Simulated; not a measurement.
# Tc of ZrN (Fm-3m) from its phonons

What Tc do the phonons of ZrN (Fm-3m) give, and how does it depend on μ*? The cell shown first is a relaxed one, from steps not shown here.

Method: DFT PBE, scalar-relativistic, plane waves, PAW; PAW set soft_1.

This is a report of a sequence of runs, with most program output left out.

## Step 1: The cell after earlier relaxation steps

Symmetry: Fm-3m, No. 225, cubic system. The conventional cell has a = 4.595 Å, b = 4.595 Å, c = 4.595 Å, α = 90.00°, β = 90.00°, γ = 90.00°. Zr has 6 N at 2.30 Å nearest. N has 6 Zr at 2.30 Å nearest. Farther neighbours and most contacts between anions are not listed.

As a file:

```cif
data_structure
_symmetry_space_group_name_H-M 'P 1'
_symmetry_Int_Tables_number 1
_cell_length_a 3.2490
_cell_length_b 3.2490
_cell_length_c 3.2490
_cell_angle_alpha 60.000
_cell_angle_beta 60.000
_cell_angle_gamma 60.000
_cell_volume 24.25
loop_
_atom_site_label
_atom_site_type_symbol
_atom_site_fract_x
_atom_site_fract_y
_atom_site_fract_z
_atom_site_occupancy
Zr1 Zr 0.50000 0.50000 0.50000 1
N2 N 0.00000 0.00000 0.00000 1
```

## Step 2: Coupling and resistivity: q 4×4×4, k 12×12×12, scattering 16×16×16

The run that gives the couplings also evaluates McMillan's and Allen and Dynes's formulas and, where asked, the Eliashberg equations, over a range of μ*.

input.yaml

```yaml
crystal:
  lattice:
    - [0.0, 2.2973749649, 2.2973749649]
    - [2.2973749649, 0.0, 2.2973749649]
    - [2.2973749649, 2.2973749649, 0.0]
  atoms:
    - { symbol: Zr, position: [0.5, 0.5, 0.5] }
    - { symbol: "N", position: [0.0, 0.0, 0.0] }
kpoints:
  mp_grid: { grid: [12, 12, 12] }
hamiltonian:
  xc: pbe
  pseudopotentials: { kind: paw, paw: { folder: soft_1 } }
scf:
  occupations: { method: methfessel_paxton, width: 0.2 }
output:
  eigenvalues: true
phonons:
  method: dfpt
  qmesh: [4, 4, 4]
  temperatures: { t_max: 1000, t_step: 50 }
  qpath:
    path:
      - [[0.0, 0.0, 0.0], [0.5, 0.0, 0.5], [0.625, 0.25, 0.625]]
      - [[0.375, 0.375, 0.75], [0.0, 0.0, 0.0], [0.5, 0.5, 0.5], [0.5, 0.25, 0.75], [0.5, 0.0, 0.5]]
    npoints: 10
  electrical_resistivity:
    mesh: [16, 16, 16]
    temperatures: [20.0, 50.0, 80.0, 100.0, 150.0, 200.0, 273.0, 300.0, 400.0, 500.0, 600.0, 800.0]
  superconductivity: { mesh: [16, 16, 16] }
```

Command:

```
dft run input.yaml --threads 8 --pin off --max-ram 20480MiB --backend cpu --events-out ev --progress --plain --runs-dir out
```

Elapsed: 3.2 min, on 8 threads of Arm Neoverse V1, shared host; peak memory 4.5 GiB.

This run has no spin polarisation although its electron count is odd.

This step gave:

* volume per atom: 12.13 Å³/atom
* metallic on mesh: yes
* gap on the k-mesh: 0 eV
* zero point energy: 0.1221 eV/cell
* share of imaginary modes in the plain interpolation between solved wavevectors: 0
* highest frequency, solved or plainly interpolated: 513.2 cm⁻¹
* Debye temperature (second moment): 671 K
* resistivity at 300 K: 14.22 μΩ cm
* coupling constant λ: 0.7519
* density of states at the Fermi level: 0.3445 states/eV a spin and cell
* log mean phonon energy ħω_log: 30.13 meV
* transport coupling constant λ_tr: 0.9851, 0.9851, 0.9851 (xx, yy, zz)
* Drude plasma energy: 8.341, 8.341, 8.341 eV (xx, yy, zz)
* resistivity times mean free path: 7.204, 7.204, 7.204 × 10⁻¹⁶ Ω m² (xx, yy, zz)
* second-moment phonon energy ħω₂: 38.63 meV
* coupling λ by branch: 0.208, 0.101, 0.184, 0.0877, 0.0888, 0.0823 (branches by rank of frequency)

Transition temperatures:

```
  μ*  McMillan Tc (K)  Allen–Dynes Tc (K)  isotropic Fermi-surface Tc (K)  isotropic full bandwidth Tc (K)  anisotropic Fermi-surface Tc (K)  anisotropic full bandwidth Tc (K)  anisotropic narrow window Tc (K)
0.08             16.5                17.3                            16.1                             16.1                              16.7                               16.7                              16.7
 0.1             14.4                  15                            13.6                             13.6                              14.2                               14.2                              14.2
0.12             12.3                12.8                            11.4                             11.4                                12                                 12                                12
0.13             11.3                11.8                            10.4                             10.4                              10.9                               10.9                              10.9
0.14             10.4                10.8                            9.38                             9.38                              9.95                               9.95                              9.95
0.16             8.61                 8.9                            7.58                             7.57                              8.12                               8.12                              8.12
 0.2             5.49                5.65                            4.64                             4.63                              5.11                                5.1                              5.11
```

## Step 3: Coupling and resistivity: q 4×4×4, k 12×12×12, scattering 20×20×20

The next rung changes the scattering mesh, which samples the Fermi surface.

input.yaml: that of step 2 with these lines changed.

```diff
@@ -27,4 +27,4 @@
   electrical_resistivity:
-    mesh: [16, 16, 16]
+    mesh: [20, 20, 20]
     temperatures: [20.0, 50.0, 80.0, 100.0, 150.0, 200.0, 273.0, 300.0, 400.0, 500.0, 600.0, 800.0]
-  superconductivity: { mesh: [16, 16, 16] }
+  superconductivity: { mesh: [20, 20, 20] }
```

Elapsed: 3.5 min, on 8 threads; peak memory 4.4 GiB; 27 min of CPU time.

Numbers from this step:

```
resistivity at 300 K                 : 13.95 μΩ cm
coupling constant λ                  : 0.7452
density of states at the Fermi level : 0.3367 states/eV a spin and cell
log mean phonon energy ħω_log        : 30.2 meV
transport coupling constant λ_tr     : 0.9777, 0.9777, 0.9777 (xx, yy, zz)
Drude plasma energy                  : 8.412, 8.412, 8.412 eV (xx, yy, zz)
resistivity times mean free path     : 7.144, 7.144, 7.144 × 10⁻¹⁶ Ω m² (xx, yy, zz)
second-moment phonon energy ħω₂      : 38.62 meV
coupling λ by branch                 : 0.205, 0.1, 0.184, 0.0867, 0.0882, 0.0809 (branches by rank of frequency)
```

Transition temperatures:

```
  μ*  McMillan Tc (K)  Allen–Dynes Tc (K)  isotropic Fermi-surface Tc (K)  isotropic full bandwidth Tc (K)  anisotropic Fermi-surface Tc (K)  anisotropic full bandwidth Tc (K)  anisotropic narrow window Tc (K)
0.08             16.2                  17                            15.8                             15.8                              16.3                               16.3                              16.3
 0.1             14.1                14.7                            13.4                             13.4                              13.9                               13.9                              13.9
0.12             12.1                12.6                            11.2                             11.2                              11.7                               11.7                              11.7
0.13             11.1                11.5                            10.1                             10.2                              10.6                               10.6                              10.6
0.14             10.2                10.5                            9.16                             9.18                              9.67                               9.66                              9.67
0.16             8.39                8.67                            7.38                             7.39                              7.86                               7.86                              7.86
 0.2              5.3                5.46                            4.48                             4.49                               4.9                               4.91                              4.91
```

Between step 2 and this run (scattering mesh 20×20×20) the value for the log mean phonon energy ħω_log moves from 30.1 meV to 30.2 meV.

## Step 4: Electron–phonon run: q 4×4×4, k 20×20×20, scattering 28×28×28

The next rung changes the k mesh of the density and its response; the scattering mesh, which samples the Fermi surface.

input.yaml: that of step 3 with these lines changed.

```diff
@@ -9,3 +9,3 @@
 kpoints:
-  mp_grid: { grid: [12, 12, 12] }
+  mp_grid: { grid: [20, 20, 20] }
 hamiltonian:
@@ -27,4 +27,4 @@
   electrical_resistivity:
-    mesh: [20, 20, 20]
+    mesh: [28, 28, 28]
     temperatures: [20.0, 50.0, 80.0, 100.0, 150.0, 200.0, 273.0, 300.0, 400.0, 500.0, 600.0, 800.0]
-  superconductivity: { mesh: [20, 20, 20] }
+  superconductivity: { mesh: [28, 28, 28] }
```

Wall time 8.3 min (8 threads); peak memory 5.6 GiB.

This step gave:

```yaml
zero_point_energy: 0.1199 eV/cell
highest_frequency_solved_or_plainly_interpolated: 501.2 cm⁻¹
debye_temperature_second_moment: 661 K
resistivity_at_300_k: 13.55 μΩ cm
coupling_constant_lambda: 0.7345
density_of_states_at_the_fermi_level: 0.3374 states/eV a spin and cell
log_mean_phonon_energy_omega_log: 30.12 meV
transport_coupling_constant_lambda_tr: 0.9704, 0.9704, 0.9704 (xx, yy, zz)
drude_plasma_energy: 8.502, 8.502, 8.502 eV (xx, yy, zz)
resistivity_times_mean_free_path: 7.009, 7.009, 7.009 × 10⁻¹⁶ Ω m² (xx, yy, zz)
second_moment_phonon_energy_omega: 38.59 meV
coupling_lambda_by_branch: 0.206, 0.0995, 0.176, 0.0856, 0.0869, 0.08 (branches by rank of frequency)
```

Transition temperatures:

```
  μ*  McMillan Tc (K)  Allen–Dynes Tc (K)  isotropic Fermi-surface Tc (K)  isotropic full bandwidth Tc (K)  anisotropic Fermi-surface Tc (K)  anisotropic full bandwidth Tc (K)  anisotropic narrow window Tc (K)
0.08             15.7                16.5                            15.3                             15.3                              15.8                               15.8                              15.8
 0.1             13.6                14.2                            12.9                             12.9                              13.4                               13.4                              13.4
0.12             11.6                12.1                            10.7                             10.7                              11.2                               11.2                              11.2
0.13             10.7                11.1                             9.7                             9.73                              10.2                               10.2                              10.2
0.14             9.73                10.1                            8.74                             8.77                              9.24                               9.26                              9.26
0.16             7.99                8.25                            7.01                             7.03                              7.48                                7.5                               7.5
 0.2             4.98                5.12                             4.2                             4.21                               4.6                               4.62                              4.62
```

The Eliashberg function α²F has structure finer than the step of the table below, so its rows give means over 2.5 meV, whole bins alone (the curve runs from 0.241 to 61.5 meV). Peaks (meV: height): α²F 18.09: 0.805, 26.28: 0.986, 57.63: 1.23, 60.04: 1.83; α²F tr 18.09: 1.04, 26.28: 1.53, 57.15: 1.55, 60.04: 2.12.

The Eliashberg function α²F by phonon energy; means over each step:

```
phonon energy (meV)      α²F   α²F tr
                2.5   1.1e-4   2.7e-6
                5.0   7.9e-4   1.5e-4
                7.5  0.00223   5.6e-4
               10.0  0.00504  0.00177
               12.5   0.0117  0.00529
               15.0   0.0333   0.0210
               17.5    0.402    0.512
               20.0    0.403    0.660
               22.5    0.324    0.479
               25.0    0.521    0.765
               27.5    0.390    0.543
               30.0  0.00234  0.00300
               32.5        0        0
               35.0        0        0
               37.5        0        0
               40.0        0        0
               42.5        0        0
               45.0        0        0
               47.5        0        0
               50.0        0        0
               52.5        0        0
               55.0    0.476    0.603
               57.5     1.17     1.43
               60.0     1.16     1.25
```

The Eliashberg function α²F has structure finer than the step of the table below, so its rows give means over 2 meV, whole bins alone (the curve runs from 0.241 to 61.5 meV). Peaks (meV: height): α²F 18.1: 0.805, 26.3: 0.986, 57.6: 1.23, 60.0: 1.83; Zr 18.1: 0.798, 22.9: 0.396, 26.3: 0.967; N 57.6: 1.19, 60.0: 1.80.

The Eliashberg function α²F by phonon energy; means over each step:

```
phonon energy (meV)      α²F       Zr        N
                  2   3.8e-5   3.8e-5        0
                  4   4.2e-4   3.9e-4   5.7e-5
                  6  0.00123  0.00107   1.6e-4
                  8  0.00262  0.00229   3.3e-4
                 10  0.00501  0.00441   5.6e-4
                 12  0.00974  0.00877   9.7e-4
                 14   0.0201   0.0185  0.00163
                 16   0.0590   0.0567  0.00240
                 18    0.548    0.542  0.00597
                 20    0.394    0.383   0.0102
                 22    0.319    0.312  0.00761
                 24    0.306    0.297  0.00821
                 26    0.743    0.727   0.0154
                 28    0.210    0.207  0.00298
                 30  0.00121  0.00121        0
                 32        0        0        0
                 34        0        0        0
                 36        0        0        0
                 38        0        0        0
                 40        0        0        0
                 42        0        0        0
                 44        0        0        0
                 46        0        0        0
                 48        0        0        0
                 50        0        0        0
                 52        0        0        0
                 54   0.0885  0.00346   0.0850
                 56    0.915   0.0282    0.887
                 58     1.19   0.0346     1.16
                 60     1.22   0.0244     1.19
```

Anisotropic full-bandwidth solution, weighted at the Fermi level. Gaps:

```
 mu*  T (K)  mean gap (meV)  5 % (meV)  95 % (meV)  mean Z
 0.1   3.36            2.09       1.61        2.39    1.73
 0.1   6.72               2       1.54        2.29    1.73
 0.1   10.1            1.63       1.25        1.86    1.73
 0.1   12.1            1.11       0.85        1.26    1.73
0.13   2.56            1.56       1.17        1.81    1.73
0.13   5.11            1.49       1.12        1.73    1.73
0.13   7.67            1.21      0.912         1.4    1.73
0.13    9.2           0.824       0.62       0.951    1.73
0.16   1.87            1.13      0.825        1.32    1.73
0.16   3.75            1.08      0.789        1.26    1.73
0.16   5.62           0.875       0.64        1.02    1.73
0.16   6.75           0.593      0.435       0.692    1.73
```

dTc/da2F against phonon energy:

```
phonon energy (meV)  dTc/da2F (K/meV)
                  2                 -
                  4              4.07
                  6              4.53
                  8              4.54
                 10              4.39
                 12              4.18
                 14              3.96
                 16              3.76
                 18              3.56
                 20              3.37
                 22              3.20
                 24              3.04
                 26              2.89
                 28              2.75
                 30              2.63
                 32              2.51
                 34               2.4
                 36              2.31
                 38              2.20
                 40              2.12
                 42              2.04
                 44              1.97
                 46              1.89
                 48              1.83
                 50              1.76
                 52              1.70
                 54              1.65
                 56              1.59
                 58              1.54
                 60              1.49
```

The share of the Fermi-level states by lambda of a state:

```
lambda of a state  share of the Fermi-level states
            0.495                           1.0e-4
            0.514                           0.0011
            0.532                           0.0157
            0.550                           0.0437
            0.569                           0.0395
            0.587                           0.0183
            0.606                            0.017
            0.624                           0.0019
            0.643                           0.0098
            0.661                           0.0098
            0.680                           0.0562
            0.698                           0.0887
            0.716                            0.120
            0.735                            0.104
            0.753                            0.117
            0.772                           0.0871
            0.790                           0.0621
            0.809                           0.0422
            0.827                           0.0295
            0.846                            0.047
            0.864                           0.0402
            0.882                           0.0205
            0.901                           0.0158
            0.919                           0.0127
```

## Step 5: What came out

```yaml
meshes: q 4×4×4, k 20×20×20, scattering 28×28×28
coupling_constant_lambda: 0.735
log_mean_phonon_energy_omega_log: 30.1 meV
allen_dynes_tc_at_mu_star_0p1: 14.2 K
allen_dynes_tc_at_mu_star_0p13: 11.1 K
anisotropic_eliashberg_tc_at_mu_star_0p1: 13.4 K
anisotropic_eliashberg_tc_at_mu_star_0p13: 10.2 K
```

In the last run (PBE, q 4×4×4, k 20×20×20, scattering 28×28×28), with λ = 0.73 and ħω_log = 30.1 meV, Tc at μ* = 0.13 is 11 K by McMillan's formula, 11 K by Allen and Dynes's and 10 K by the anisotropic Eliashberg equations. Raising μ* from 0.10 to 0.16 lowers the Allen–Dynes value from 14 to 8.2 K. The mean gap at a quarter of Tc gives 2Δ/k_B Tc = 3.55, against 3.53 in weak-coupling theory. The gap spreads from 1.2 to 1.8 meV over nine tenths of the Fermi surface. By the run's own test λ is not converged in the fine mesh: it moves by 1 % between the two finest, and by up to 6 % in the other runs. The run's transport test calls it not converged in the mesh; ρ(300 K) moves by 4 % in the component that moves most. Over the runs, λ takes the values 0.752, 0.745 and 0.735, in the order shown. μ* is a typed number, phonons are harmonic, and spin fluctuations are left out; at μ* = 0.13 McMillan's formula turns 1 % in λ into about 2.7 % in Tc.

[Logs are printed without paths, hosts, clocks, repeated set-up lines and the standing remarks that a program may print on its own settings, such as how far it seeks lower states.]

[Hosts, paths, dates, database ids (printed as entryN), source tags and the programs' standing remarks are cut or masked in the printed files.]
